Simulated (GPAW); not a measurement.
Consider Se vacancy in SnSe.

```
Sn Se
1.0
     0.00000    6.02000    6.02000
     6.02000    0.00000    6.02000
     6.02000    6.02000    0.00000
Sn Se
8 7
Direct
  0.00000 0.00000 0.00000
  0.00128 0.00128 0.49872
  0.00128 0.49872 0.00128
  0.49872 0.00128 0.00128
  0.00128 0.49872 0.49872
  0.49872 0.00128 0.49872
  0.49872 0.49872 0.00128
  0.50000 0.50000 0.50000
  0.25000 0.25000 0.75000
  0.25000 0.75000 0.25000
  0.75000 0.25000 0.25000
  0.25000 0.75000 0.75000
  0.75000 0.25000 0.75000
  0.75000 0.75000 0.25000
  0.75000 0.75000 0.75000
```

Absorber: atom 2, with 4 Se at 3.01 Å and 1 Se at 3.03 Å (square pyramidal). Method: GPAW, LDA, excited-electron core hole (neutral cell), 15-atom cell with 8.5 Å between holes, 3×3×3 k points, dipole transitions, Gaussian full width 8.49 eV.

**Question.** Predict the near-edge structure at the Sn K edge.

Main maxima up to 22 eV above the zero (height): 2.2 eV (1.38). A K edge sees empty p states on the absorber. 

The Sn K spectrum (energy from the lowest empty level; intensity scaled to a mean of 1 over the first 20 eV):

```tsv
E (eV)	isotropic	ε ∥ x	ε ∥ z
-2.0	0.84	0.88	0.76
-1.0	1.05	1.11	0.93
0.0	1.22	1.30	1.07
1.0	1.34	1.43	1.15
2.0	1.38	1.48	1.19
3.0	1.36	1.46	1.17
4.0	1.29	1.37	1.12
5.0	1.18	1.25	1.06
6.0	1.07	1.11	0.99
7.0	0.98	0.99	0.95
8.0	0.91	0.90	0.92
9.0	0.86	0.84	0.91
10.0	0.84	0.82	0.90
11.0	0.84	0.81	0.90
12.0	0.85	0.82	0.89
13.0	0.85	0.84	0.89
14.0	0.86	0.85	0.88
15.0	0.86	0.86	0.87
16.0	0.86	0.86	0.86
17.0	0.86	0.87	0.85
18.0	0.87	0.87	0.86
19.0	0.88	0.88	0.87
20.0	0.90	0.90	0.89
21.0	0.92	0.92	0.92
22.0	0.95	0.95	0.95
23.0	0.97	0.98	0.97
24.0	0.99	0.99	0.98
25.0	0.98	0.98	0.98
26.0	0.95	0.95	0.95
```

The hole lies in one spin channel, while the script sums the empty states of both and takes the lower zero; where the two channels are split, this blurs and shifts the curve. The script folds with a Gaussian, whereas the core hole's own line is a Lorentzian, so the onset is too steep and the first peak too high. The cell shows no gap over 0.35 eV; the host's own band filling, the defect's levels or the functional may be the cause. The starting moments shrank to 0.00 μB or less, so this is hardly a magnetic state. In so small a cell the defects form an ordered array, and no site is far from one.

Measured cost of the runs behind these results (GPAW, LDA, spin-polarised, Sn8Se7, 15 atoms, cutoff 400 eV), all on 4 MPI ranks of Arm Neoverse V1, shared host:

| run | k-mesh | spectrum's k-mesh | empty bands | core hole | wall time |
| --- | --- | --- | --- | --- | --- |
| SCF | 2×2×2 | – | – | – | 75 s |
| core-level spectrum | 3×3×3 | 3×3×3 | 204 | XCH | 8.1 min |

[Banner, clock and machine lines of the logs are left out without a mark of their own.]

[Logs are printed without paths, hosts, clocks, repeated set-up lines and the standing remarks that a program may print on its own settings, such as how far it seeks lower states.]

[Hosts, paths, dates, database ids (printed as entryN), source tags and the programs' standing remarks are cut or masked in the printed files.]

[Lists of maxima count a maximum above −3 eV only where it reaches 4 % of the highest in the window and stands out from its surroundings by 2 % of it (1.5 % where it reaches 55 %); shoulders and weaker maxima are passed over, and of the rest the first, up to two pre-edge ones and the few strongest are named.]
